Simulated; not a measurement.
# The complex V_Mg-Te_S in MgSc2S4 (Fd-3m) at charge +1

One charge state (+1) of a complex in MgSc2S4 (Fd-3m), run in a cell of 56 host atoms with 1 site emptied and Te put on another atom's site.

Method: plane-wave PAW DFT, PBEsol; relaxation and single points of a defect supercell at fixed charge in a uniform background.

## 1. Set-up

The cell holds 55 atoms: 7 Mg, 16 Sc, 31 S and 1 Te. Cell: a = 10.581 Å, b = 10.581 Å, c = 10.581 Å, α = 90.0°, β = 90.0°, γ = 90.0°. It derives from MgSc2S4 (space group Fd-3m). Nearest the centre at fractional (0.317, 0.683, 0.683): Te25 at 1.22 Å, S53 at 3.07 Å, S41 at 3.07 Å, S37 at 3.07 Å, Sc17 at 3.38 Å, Sc11 at 3.38 Å, Sc12 at 3.38 Å, S29 at 3.91 Å. The cell carries charge +1.

The host's dielectric constants go in as inputs: 6.61 for the electrons alone, 15.67 with the ions, from a response run on this crystal (DFPT, PBEsol) at that run's own cell.

The cell's shortest repeat is 10.6 Å.

Spin is on, and the cell's moment is fixed at 1 μB.

## 2. Relaxing the atoms, PBEsol

Random displacements of about 0.05 Å break the site symmetry at the start, so that the relaxation can reach a distorted minimum if there is one. Forces are taken at one point at (¼, ¼, ¼). The cell holds 1 electron fewer than the neutral one, with a uniform background that keeps it neutral on the whole. The electron count is odd, so at least one spin is unpaired; this run locks the moment at 1 μB.

qp1_M1.relax/input.yaml reads:

```yaml
crystal:
  lattice:
    - [10.58071308, 0.0, 0.0]
    - [0.0, 10.58071308, 0.0]
    - [0.0, 0.0, 10.58071308]
  atoms:
    - { symbol: Mg, position: [0.0, 0.0, 0.0] }
    - { symbol: Mg, position: [0.0, 0.5, 0.5] }
    - { symbol: Mg, position: [0.5, 0.0, 0.5] }
    - { symbol: Mg, position: [0.5, 0.5, 0.0] }
    - { symbol: Mg, position: [0.25, 0.25, 0.25] }
    - { symbol: Mg, position: [0.75, 0.25, 0.75] }
    - { symbol: Mg, position: [0.75, 0.75, 0.25] }
    - { symbol: Sc, position: [0.125, 0.125, 0.625] }
    - { symbol: Sc, position: [0.125, 0.625, 0.125] }
    - { symbol: Sc, position: [0.625, 0.125, 0.125] }
    - { symbol: Sc, position: [0.625, 0.625, 0.625] }
    - { symbol: Sc, position: [0.375, 0.375, 0.625] }
    - { symbol: Sc, position: [0.375, 0.875, 0.125] }
    - { symbol: Sc, position: [0.875, 0.375, 0.125] }
    - { symbol: Sc, position: [0.875, 0.875, 0.625] }
    - { symbol: Sc, position: [0.375, 0.125, 0.875] }
    - { symbol: Sc, position: [0.375, 0.625, 0.375] }
    - { symbol: Sc, position: [0.875, 0.125, 0.375] }
    - { symbol: Sc, position: [0.875, 0.625, 0.875] }
    - { symbol: Sc, position: [0.125, 0.375, 0.875] }
    - { symbol: Sc, position: [0.125, 0.875, 0.375] }
    - { symbol: Sc, position: [0.625, 0.375, 0.375] }
    - { symbol: Sc, position: [0.625, 0.875, 0.875] }
    - { symbol: S, position: [0.38308278, 0.11691722, 0.11691722] }
    - { symbol: Te, position: [0.38308278, 0.61691722, 0.61691722] }
    - { symbol: S, position: [0.88308278, 0.11691722, 0.61691722] }
    - { symbol: S, position: [0.88308278, 0.61691722, 0.11691722] }
    - { symbol: S, position: [0.36691722, 0.36691722, 0.86691722] }
    - { symbol: S, position: [0.36691722, 0.86691722, 0.36691722] }
    - { symbol: S, position: [0.86691722, 0.36691722, 0.36691722] }
    - { symbol: S, position: [0.86691722, 0.86691722, 0.86691722] }
    - { symbol: S, position: [0.36691722, 0.13308278, 0.63308278] }
    - { symbol: S, position: [0.36691722, 0.63308278, 0.13308278] }
    - { symbol: S, position: [0.86691722, 0.13308278, 0.13308278] }
    - { symbol: S, position: [0.86691722, 0.63308278, 0.63308278] }
    - { symbol: S, position: [0.11691722, 0.11691722, 0.38308278] }
    - { symbol: S, position: [0.11691722, 0.61691722, 0.88308278] }
    - { symbol: S, position: [0.61691722, 0.11691722, 0.88308278] }
    - { symbol: S, position: [0.61691722, 0.61691722, 0.38308278] }
    - { symbol: S, position: [0.38308278, 0.38308278, 0.38308278] }
    - { symbol: S, position: [0.38308278, 0.88308278, 0.88308278] }
    - { symbol: S, position: [0.88308278, 0.38308278, 0.88308278] }
    - { symbol: S, position: [0.88308278, 0.88308278, 0.38308278] }
    - { symbol: S, position: [0.13308278, 0.36691722, 0.63308278] }
    - { symbol: S, position: [0.13308278, 0.86691722, 0.13308278] }
    - { symbol: S, position: [0.63308278, 0.36691722, 0.13308278] }
    - { symbol: S, position: [0.63308278, 0.86691722, 0.63308278] }
    - { symbol: S, position: [0.13308278, 0.13308278, 0.86691722] }
    - { symbol: S, position: [0.13308278, 0.63308278, 0.36691722] }
    - { symbol: S, position: [0.63308278, 0.13308278, 0.36691722] }
    - { symbol: S, position: [0.63308278, 0.63308278, 0.86691722] }
    - { symbol: S, position: [0.11691722, 0.38308278, 0.11691722] }
    - { symbol: S, position: [0.11691722, 0.88308278, 0.61691722] }
    - { symbol: S, position: [0.61691722, 0.38308278, 0.61691722] }
    - { symbol: S, position: [0.61691722, 0.88308278, 0.11691722] }
  host:
    repeats: [1, 1, 1]
    atoms:
      - { symbol: Mg, position: [0.0, 0.0, 0.0] }
      - { symbol: Mg, position: [0.0, 0.5, 0.5] }
      # ... 54 more atoms of the perfect host
total_charge: 1
basis:
  ecutwfc: 420
  xc_grid: 2
hamiltonian:
  xc: pbesol
kpoints:
  mp_grid: { grid: [1, 1, 1], shift: [0.25, 0.25, 0.25] }
magnetization:
  spin_polarized: true
  initial_magnetization: 1
  spin_locking: { lock_magnetization: hard }
scf:
  occupations: { method: fixed }
  max_iter: 80
output:
  forces: true
  charged_corrections:
    epsilon: 6.61
    static_epsilon: 15.67
    defect_position: [0.316541, 0.683459, 0.683459]
relax:
  f_tol: 0.02
  max_steps: 80
  random_displacement: { amplitude: 0.05, seed: 4467 }
checkpoint:
  write: "../qp1_M1.relax.run"
  compress: false
  write_wavefunctions: true
  write_every: 100000
```

Run with:

```
$ dft run input.yaml --threads 4 --pin off --max-ram 14131MiB --backend cpu --events-out ev --progress --plain --runs-dir out
```

Numbers of over 12 decimals in the logs are rounded to 6 here.

The log of the run:

```text
[... repeated set-up lines and file paths are left out, and long positions are rounded to six places ...]
Engine: dft, x86_64-unknown-linux-gnu
Pseudopotentials: kind: paw
Pseudopotential: Mg, paw, valence charge 10, recommended cutoff 420 eV (normal), Mg.paw
Pseudopotential: Sc, paw, valence charge 11, recommended cutoff 420 eV (normal), Sc.paw
Pseudopotential: S, paw, valence charge 6, recommended cutoff 420 eV (normal), S.paw
Pseudopotential: Te, paw, valence charge 16, recommended cutoff 420 eV (normal), Te.paw
Functional definition: PBEsol
  exchange = pbesol_x
  correlation = pbesol_c
Crystal: 55 atoms, lattice volume = 1184.527 Å³
Basis set: ecut = 420 eV, 23031 PW (Γ), exchange–correlation on 144×144×144 points (8 copies of the dense FFT grid, shifted against one another)
Bands: 279, of which v1, the nominal top of the filled ones, is band 224 counted from 1 (223 counted from 0)
Symmetry: 1 space group operations
k-points: 1
Non-local potential: Mg, projectors of the file, l = 0: 3, l = 1: 2, l = 2: 1
Non-local potential: Sc, projectors of the file, l = 0: 3, l = 1: 2, l = 2: 3, l = 3: 1
Non-local potential: S, projectors of the file, l = 0: 2, l = 1: 2, l = 2: 2
Non-local potential: Te, projectors of the file, l = 0: 2, l = 1: 2, l = 2: 2, l = 3: 2
PAW form: soft (Blöchl's): semilocal exchange-correlation on the pseudo side does not see the compensation charge
PAW frozen core: Mg, regenerated for the run's functional, and the local potential with it (the file was generated under x = pbe(κ = 0.804, μ = 0.219515), c = pbe(β = 0.066725))
PAW frozen core: Sc, regenerated for the run's functional, and the local potential with it (the file was generated under x = pbe(κ = 0.804, μ = 0.219515), c = pbe(β = 0.066725))
PAW frozen core: S, regenerated for the run's functional, and the local potential with it (the file was generated under x = pbe(κ = 0.804, μ = 0.219515), c = pbe(β = 0.066725))
PAW frozen core: Te, regenerated for the run's functional, and the local potential with it (the file was generated under x = pbe(κ = 0.804, μ = 0.219515), c = pbe(β = 0.066725))
PAW one-centre angular grid: Mg, 110 points (default); XC on 64 Gauss nodes
PAW one-centre angular grid: Sc, 590 points (default); XC on 64 Gauss nodes
PAW one-centre angular grid: S, 110 points (default); XC on 64 Gauss nodes
PAW one-centre angular grid: Te, 590 points (default); XC on 64 Gauss nodes
Initial density: superposition of atomic densities (chi_scale 0.1, normalization cell, long waves kept (reshape's long-wave potential 0.13 eV rms))
Starting moments: Σ|m| = 1 μB on 55 of 55 sites
Initial wavefunctions: pseudopotential atomic-orbital guess
Functional: x = pbesol(κ = 0.804, μ = 0.123457), c = pbesol(β = 0.046)
SCF iter   1: F=—  HF=-81611.470375 eV  |F-HF|=—  |Δ(HF+E_count)|=         —  Δρ=2.31e-2 (↑2.22e-2 ↓2.31e-2)  dr2=6.40e1  dr2_m=1.65e-2  M=1.000 μB ∫|m|=1.010 μB  β_m=0.30  ethr=3.10e-3  ⟨swp⟩=4.0  Hψ=1706  notcnv=0  defer=104
preconditioner: auto → Resta (q_TF=auto, 2.319 Å⁻¹)  ε∞=7.3  [insulator: Δε(μ)=0.138 eV  Ē_g=6.817 eV  n_scr=250 (ndim 8)  ℏωp=17.2 eV  f_vac=0.001  ε∞_Penn≈7.3]
spin=Collinear: Resta preconditioning applied to the charge; magnetization (m = ρ↑ − ρ↓) channel mixes plain (no charge-response kernel on spin).
SCF iter   2: F=—  HF=-81603.635967 eV  |F-HF|=—  |Δ(HF+E_count)|=    7.83e0  Δρ=1.32e-2 (↑1.28e-2 ↓1.32e-2)  dr2=1.83e1  dr2_m=1.24e-2  M=1.000 μB ∫|m|=1.017 μB  β_m=0.43  ethr=3.10e-3  ⟨swp⟩=3.0  Hψ=792  notcnv=0  defer=105
SCF iter   3: F=—  HF=-81600.562526 eV  |F-HF|=—  |Δ(HF+E_count)|=    3.07e0  Δρ=6.67e-3 (↑6.62e-3 ↓6.67e-3)  dr2=5.09e0  dr2_m=9.38e-3  M=1.000 μB ∫|m|=1.044 μB  β_m=0.50  ethr=3.10e-3  ⟨swp⟩=2.5  Hψ=652  notcnv=0  defer=105
SCF iter   4: F=—  HF=-81599.999306 eV  |F-HF|=—  |Δ(HF+E_count)|=   5.63e-1  Δρ=3.29e-3 (↑3.29e-3 ↓3.15e-3)  dr2=1.09e0  dr2_m=7.07e-3  M=1.000 μB ∫|m|=1.070 μB  β_m=0.51  ethr=1.14e-3  ⟨swp⟩=2.5  Hψ=784  notcnv=0  defer=105
SCF iter   5: F=—  HF=-81599.923775 eV  |F-HF|=—  |Δ(HF+E_count)|=   7.55e-2  Δρ=1.58e-3 (↑1.58e-3 ↓1.45e-3)  dr2=1.72e-1  dr2_m=1.70e-3  M=1.000 μB ∫|m|=1.087 μB  β_m=0.65  ethr=2.44e-4  ⟨swp⟩=2.5  Hψ=656  notcnv=0  defer=107
SCF iter   6: F=—  HF=-81599.943244 eV  |F-HF|=—  |Δ(HF+E_count)|=   1.95e-2  Δρ=7.75e-4 (↑7.20e-4 ↓7.75e-4)  dr2=4.39e-2  dr2_m=7.22e-4  M=1.000 μB ∫|m|=1.100 μB  β_m=0.70  ethr=3.84e-5  ⟨swp⟩=3.0  Hψ=661  notcnv=0  defer=107
SCF iter   7: F=—  HF=-81599.959003 eV  |F-HF|=—  |Δ(HF+E_count)|=   1.58e-2  Δρ=5.03e-4 (↑5.03e-4 ↓3.12e-4)  dr2=1.24e-2  dr2_m=4.04e-4  M=1.000 μB ∫|m|=1.111 μB  β_m=0.75  ethr=9.83e-6  ⟨swp⟩=3.0  Hψ=659  notcnv=0  defer=107
SCF iter   8: F=—  HF=-81599.962973 eV  |F-HF|=—  |Δ(HF+E_count)|=   3.97e-3  Δρ=1.42e-4 (↑1.28e-4 ↓1.42e-4)  dr2=1.56e-3  dr2_m=1.15e-5  M=1.000 μB ∫|m|=1.115 μB  β_m=0.84  ethr=2.77e-6  ⟨swp⟩=2.0  Hψ=653  notcnv=0  defer=107
SCF iter   9: F=—  HF=-81599.965238 eV  |F-HF|=—  |Δ(HF+E_count)|=   2.26e-3  Δρ=5.87e-5 (↑5.87e-5 ↓5.69e-5)  dr2=3.25e-4  dr2_m=5.99e-6  M=1.000 μB ∫|m|=1.116 μB  β_m=0.84  ethr=3.50e-7  ⟨swp⟩=2.0  Hψ=755  notcnv=0  defer=105
SCF iter  10: F=—  HF=-81599.965369 eV  |F-HF|=—  |Δ(HF+E_count)|=   1.31e-4  Δρ=3.50e-5 (↑3.33e-5 ↓3.50e-5)  dr2=1.52e-4  dr2_m=1.29e-6  M=1.000 μB ∫|m|=1.116 μB  β_m=0.73  ethr=7.27e-8  ⟨swp⟩=2.0  Hψ=653  notcnv=0  defer=106
SCF iter  11: F=—  HF=-81599.965369 eV  |F-HF|=—  |Δ(HF+E_count)|=   5.64e-8  Δρ=1.40e-5 (↑1.40e-5 ↓1.11e-5)  dr2=5.82e-6  dr2_m=7.26e-7  M=1.000 μB ∫|m|=1.116 μB  β_m=0.85  ethr=2.24e-9  ⟨swp⟩=2.0  Hψ=1621  notcnv=0
SCF iter  12: F=—  HF=-81599.965378 eV  |F-HF|=—  |Δ(HF+E_count)|=   8.26e-6  Δρ=6.08e-6 (↑5.46e-6 ↓6.08e-6)  dr2=1.67e-6  dr2_m=1.65e-7  M=1.000 μB ∫|m|=1.116 μB  β_m=0.92  ethr=1.30e-9  ⟨swp⟩=3.0  Hψ=1291  notcnv=0
SCF iter  13: F=—  HF=-81599.965378 eV  |F-HF|=—  |Δ(HF+E_count)|=   7.65e-7  Δρ=4.24e-6 (↑4.24e-6 ↓2.00e-6)  dr2=5.24e-7  dr2_m=6.10e-8  M=1.000 μB ∫|m|=1.116 μB  β_m=0.94  ethr=3.73e-10  ⟨swp⟩=3.0  Hψ=1209  notcnv=0
SCF iter  14: F=-81599.965378 eV  HF=-81599.965378 eV  |F-HF|=4.35e-8  |Δ(HF+E_count)|=   6.01e-8  Δρ=1.50e-6 (↑1.50e-6 ↓7.78e-7)  dr2=7.56e-8  dr2_m=8.95e-9  M=1.000 μB ∫|m|=1.116 μB  ethr=1.17e-10  ⟨swp⟩=3.0  Hψ=1083  notcnv=0
SCF 1 converged in 14 iterations: F = -81599.965378 eV  dr2 = 7.56e-8
  greatest PAW one-centre occupation: 1.000 electrons in one spin orbital (limit 2), on the Mg atom at site 1 (counted from 0), in its partial waves of l = 0
[...]
relax step  20: F+E_penalty+E_count = -81602.50207793 eV  Δ(F+E_penalty+E_count) = -3.983e-3 eV  max|allowed force component| = 4.116e-2 eV/Å  Δτ_max = 0.1037 Å  (8 SCF iters, accepted)
relax step  21: F+E_penalty+E_count = -81602.51146533 eV  Δ(F+E_penalty+E_count) = -9.387e-3 eV  max|allowed force component| = 8.145e-2 eV/Å  Δτ_max = 0.1969 Å  (7 SCF iters, dr2 threshold 1.69e-6 eV, accepted)
relax step  22: F+E_penalty+E_count = -81602.50524977 eV  Δ(F+E_penalty+E_count) = +6.216e-3 eV  max|allowed force component| = 1.430e-1 eV/Å  Δτ_max = 0.1950 Å  (6 SCF iters, dr2 threshold 6.63e-6 eV, rejected (line search))
relax step  23: F+E_penalty+E_count = -81602.51125908 eV  Δ(F+E_penalty+E_count) = +2.062e-4 eV  max|allowed force component| = 1.357e-1 eV/Å  Δτ_max = 0.0928 Å  (8 SCF iters, rejected (line search))
relax step  24: F+E_penalty+E_count = -81602.51852293 eV  Δ(F+E_penalty+E_count) = -7.058e-3 eV  max|allowed force component| = 2.830e-2 eV/Å  Δτ_max = 0.0450 Å  (8 SCF iters, accepted)
relax step  25: F+E_penalty+E_count = -81602.51939248 eV  Δ(F+E_penalty+E_count) = -8.696e-4 eV  max|allowed force component| = 2.134e-2 eV/Å  Δτ_max = 0.0563 Å  (7 SCF iters, accepted)
SCF iter   1: F=—  HF=-81602.518838 eV  |F-HF|=—  |Δ(HF+E_count)|=         —  Δρ=1.02e-4 (↑8.95e-5 ↓1.02e-4)  dr2=3.52e-4  dr2_m=1.11e-5  M=1.000 μB ∫|m|=1.056 μB  β_m=0.30  ethr=8.75e-7  ⟨swp⟩=5.0  Hψ=1135  notcnv=0  defer=107
SCF iter   2: F=—  HF=-81602.518824 eV  |F-HF|=—  |Δ(HF+E_count)|=   1.35e-5  Δρ=7.21e-5 (↑6.26e-5 ↓7.21e-5)  dr2=1.52e-4  dr2_m=5.99e-6  M=1.000 μB ∫|m|=1.056 μB  β_m=0.60  ethr=7.88e-8  ⟨swp⟩=1.5  Hψ=691  notcnv=0  defer=100
SCF iter   3: F=—  HF=-81602.518802 eV  |F-HF|=—  |Δ(HF+E_count)|=   2.22e-5  Δρ=1.33e-5 (↑1.14e-5 ↓1.33e-5)  dr2=6.28e-6  dr2_m=2.46e-7  M=1.000 μB ∫|m|=1.056 μB  β_m=0.69  ethr=3.40e-8  ⟨swp⟩=2.0  Hψ=821  notcnv=0  defer=96
SCF iter   4: F=—  HF=-81602.519718 eV  |F-HF|=—  |Δ(HF+E_count)|=   9.15e-4  Δρ=3.39e-6 (↑3.16e-6 ↓3.39e-6)  dr2=7.80e-7  dr2_m=8.13e-9  M=1.000 μB ∫|m|=1.056 μB  β_m=0.76  ethr=1.40e-9  ⟨swp⟩=2.5  Hψ=861  notcnv=0  defer=96
SCF iter   5: F=—  HF=-81602.519718 eV  |F-HF|=—  |Δ(HF+E_count)|=   1.19e-7  Δρ=1.23e-6 (↑1.16e-6 ↓1.23e-6)  dr2=1.10e-7  dr2_m=6.27e-10  M=1.000 μB ∫|m|=1.056 μB  β_m=0.87  ethr=1.75e-10  ⟨swp⟩=2.0  Hψ=887  notcnv=0  defer=96
SCF iter   6: F=-81602.519718 eV  HF=-81602.519718 eV  |F-HF|=3.20e-9  |Δ(HF+E_count)|=   3.44e-8  Δρ=4.55e-7 (↑4.50e-7 ↓4.55e-7)  dr2=1.94e-8  dr2_m=7.31e-11  M=1.000 μB ∫|m|=1.056 μB  ethr=2.24e-11  ⟨swp⟩=3.5  Hψ=1416  notcnv=0
SCF 26 converged in 6 iterations: F = -81602.519718 eV  dr2 = 1.94e-8
relax step  26: F+E_penalty+E_count = -81602.51971769 eV  Δ(F+E_penalty+E_count) = -3.252e-4 eV  max|allowed force component| = 7.384e-3 eV/Å  Δτ_max = 0.0082 Å  (6 SCF iters, accepted)
NSCF: frozen V_eff on 1 k-points
the band table was solved once a step of the walk had ended and its energy, with any forces and stress, was formed, with the checks that follow a solve (2348 applications of the Hamiltonian). They found nothing against the state; [...]
SCF converged after 6 iterations
Stability checked in part: among states of this total moment the steps that led to this state did not find it unstable. No probe was made; neither looks for a lower state of another moment (fixed_total_moment; see scf.lower_state_search)
Magnetization: 1.0000 μB (224.0000 up, 223.0000 down)
Absolute magnetization: 1.0593 μB (∫|ρ↑−ρ↓|, with the PAW one-centre terms)
Spin contamination: 0.0020 ħ² per cell (⟨S²⟩ above its minimum at these occupations)
Per-site moments (μB) at R_I (Å): [(0.000126994, 1.000340), (0.000728578, 1.006066), (0.000206419, 0.999237), [... 52 left out ...]
Free energy (F): -81602.519718 eV
Harris-Foulkes:  -81602.519718 eV  (|F-HF|=3.20e-9)
Internal energy: -81602.519718 eV  (E = F + TS)
E sigma→0 (E₀):  -81602.519718 eV
Fermi energy:    6.772291 (↑ 6.772291, ↓ 6.294758) eV
--- Per-component energies (eV) ---
  E_band       = -5770.699740
  E_kinetic    = 8227.810442
  E_local      = -33335.191000  (includes V_loc(G=0)·N_el)
  E_nonlocal   = 2543.532609
  E_hartree    = 12256.215333
  E_xc         = -4985.345708
  E_vxc        = -5166.549190  (∫ρ·V_xc dr)
  E_paw        = -39560.594254  (= ΣΔE_a)
  E_vpaw       = -2552.732245  (= ΣTr[D̂ρ^β])
  E_aug_tail   = 0.000003  (compensation charges beyond the density's cutoff)
  E_ewald      = -26753.718824
  E_core_change = 4.771680  (= ΣΔE_core)
  E_smearing   = -0.000000  (= −TS)
  E_closure    = 0.000000  (closes the sum)
  E_deformation_potential = 13.486126  (in the stress; not in F)
  Σ components = -81602.519718   (vs F -81602.519718, Δ=0.00e0)
--- Forces (eV/Å), atoms counted from 1 ---
  atom   1  Mg     0.00271076    -0.00223721    -0.00077036
  atom   2  Mg    -0.00644568    -0.00390676    -0.00156949
  [... 8 atoms left out ...]
  atom  11  Sc    -0.00119225     0.00138711    -0.00133457
  atom  12  Sc     0.00738291    -0.00205617     0.00353487
  [... 4 atoms left out ...]
  atom  17  Sc    -0.00290061     0.00027901     0.00148499
  [... 7 atoms left out ...]
  atom  25  Te    -0.00056158     0.00441288    -0.00324576
  [... 3 atoms left out ...]
  atom  29  S      0.00050761    -0.00126850     0.00043490
  [... 7 atoms left out ...]
  atom  37  S     -0.00192121    -0.00036616     0.00210901
  [... 3 atoms left out ...]
  atom  41  S     -0.00118856     0.00146900     0.00120254
  [... 2 atoms left out ...]
  atom  44  S      0.00163981    -0.00057020    -0.00021522
  [... 2 atoms left out ...]
  atom  47  S     -0.00033569     0.00175152     0.00068148
  [... 5 atoms left out ...]
  atom  53  S     -0.00167076     0.00011969    -0.00128753
  [... 2 atoms left out ...]
  max |Σ_I F_I| component: 7.05e-5 eV/Å
--- Charged-cell corrections in eV (Makov–Payne, q = +1.000 e, ε = 15.670) ---
  F (periodic)     = -81602.519718  (uncorrected; the corrections below are reported, never added to it)
  E_corr1          = +0.123209  (monopole, q²α_M/2εL)
  F Makov-Payne    = -81602.396509  (F + E_corr1; no measured alignment; for a localised charge, not one spread in a band: unchecked)
  no potential alignment in this run, which stands beside a crystal: run the host's input off dft write-host-input, and read the two finished runs by dft place-levels (neither reads a slab, a wire or a sheet, whose cell leaves a vacuum)
--- Band table (eV) ---
  k-point 0 ↑: bands = ["-68.4680", "-68.4626", "-68.4558", "-68.4494", [... 271 left out ...] "10.0187", "10.0457", "10.0872", "10.1111"]
  k-point 0 ↓: bands = ["-68.4678", "-68.4623", "-68.4557", "-68.4485", [... 271 left out ...] "10.0398", "10.0547", "10.0939", "10.1313"]
--- Relaxed structure (26 steps of the walk, 24 accepted, 0 SCFs on fresh bases) ---
  F+E_penalty+E_count = -81602.51971769 eV   max|allowed force component| = 7.384e-3 eV/Å
  atoms:
    - { symbol: Mg, position: [-0.001992, -0.000326, -0.002592] }
    - { symbol: Mg, position: [0.017261, 0.501717, 0.502324] }
    [... 8 atoms left out ...]
    - { symbol: Sc, position: [0.649758, 0.624163, 0.627863] }
    - { symbol: Sc, position: [0.383430, 0.339781, 0.627123] }
    [... 4 atoms left out ...]
    - { symbol: Sc, position: [0.372780, 0.627586, 0.351781] }
    [... 7 atoms left out ...]
    - { symbol: Te, position: [0.226729, 0.672717, 0.648959] }
    [... 3 atoms left out ...]
    - { symbol: S, position: [0.366020, 0.864403, 0.362659] }
    [... 7 atoms left out ...]
    - { symbol: S, position: [0.118076, 0.608758, 0.876948] }
    [... 3 atoms left out ...]
    - { symbol: S, position: [0.387176, 0.881278, 0.882776] }
    [... 2 atoms left out ...]
    - { symbol: S, position: [0.145781, 0.360932, 0.634447] }
    [... 2 atoms left out ...]
    - { symbol: S, position: [0.634617, 0.860829, 0.633309] }
    [... 5 atoms left out ...]
    - { symbol: S, position: [0.122806, 0.873163, 0.607876] }
    [... 2 atoms left out ...]
```

Wall time 31 min (4 threads of AMD EPYC 7571, shared host); peak memory 3.6 GiB.

The steps of the relaxation (22 of 26):

| step | energy less that of the first step (eV) | largest force component (eV/Å) |
| --- | --- | --- |
| 1 | 0.0000 | 2.7264 |
| 2 | -1.3332 | 1.0019 |
| 3 | -1.8505 | 0.4110 |
| 5 | -2.0022 | 0.1429 |
| 6 | -2.0235 | 0.1112 |
| 7 | -2.0630 | 0.1725 |
| 8 | -2.1297 | 0.2978 |
| 9 | -2.2646 | 0.4540 |
| 11 | -2.4072 | 0.4893 |
| 12 | -2.4861 | 0.1831 |
| 13 | -2.5074 | 0.1730 |
| 14 | -2.5201 | 0.0837 |
| 15 | -2.5283 | 0.0559 |
| 16 | -2.5299 | 0.0283 |
| 18 | -2.5312 | 0.0142 |
| 19 | -2.5327 | 0.0257 |
| 20 | -2.5367 | 0.0412 |
| 21 | -2.5461 | 0.0814 |
| 22 | -2.5399 | 0.1430 |
| 24 | -2.5531 | 0.0283 |
| 25 | -2.5540 | 0.0213 |
| 26 | -2.5543 | 0.0074 |

Relaxation steps 22, 23 were tried and not accepted.

The atoms that moved most (Å, from the sites as typed, ahead of the random displacement, the mean shift of all atoms taken out):

| atom | dx | dy | dz | length |
| --- | --- | --- | --- | --- |
| Te25 | -1.663 | 0.599 | 0.337 | 1.799 |
| Sc12 | 0.081 | -0.364 | 0.020 | 0.373 |
| Sc11 | 0.253 | 0.000 | 0.028 | 0.255 |
| Sc17 | -0.032 | 0.036 | -0.248 | 0.252 |
| S32 | 0.048 | -0.207 | 0.018 | 0.213 |
| Mg2 | 0.174 | 0.027 | 0.022 | 0.178 |
| Sc21 | -0.022 | 0.029 | -0.160 | 0.164 |
| S49 | -0.013 | 0.020 | -0.148 | 0.150 |

The largest force component ends at 0.0074 eV/Å, within the tolerance of 0.02 eV/Å. The energy fell by 2.55 eV, counted from the randomly displaced start.

The atoms nearest to the centre after the run:

| atom | distance (Å) |
| --- | --- |
| Te25 | 1.024 |
| S53 | 2.978 |
| S37 | 3.037 |
| S41 | 3.064 |
| Sc17 | 3.608 |
| Sc11 | 3.629 |
| Sc12 | 3.752 |
| S47 | 3.890 |
| S44 | 3.896 |
| S51 | 3.916 |
| S28 | 3.928 |
| S29 | 3.932 |

Among the atoms that came to bonding distance: S53–Te25 2.43 Å (from 3.98).

[end of part 1 of 2]

[Logs are printed without paths, hosts, clocks, repeated set-up lines and the standing remarks that a program may print on its own settings, such as how far it seeks lower states.]

[Hosts, paths, dates, database ids (printed as entryN), source tags and the programs' standing remarks are cut or masked in the printed files.]

[A defect's name tells the site on which it was built; relaxed atoms can leave that site.]

[For some hosts the program warned that the k-mesh of the response run may be too coarse for force constants and the static dielectric constant; such warnings are not shown here.]
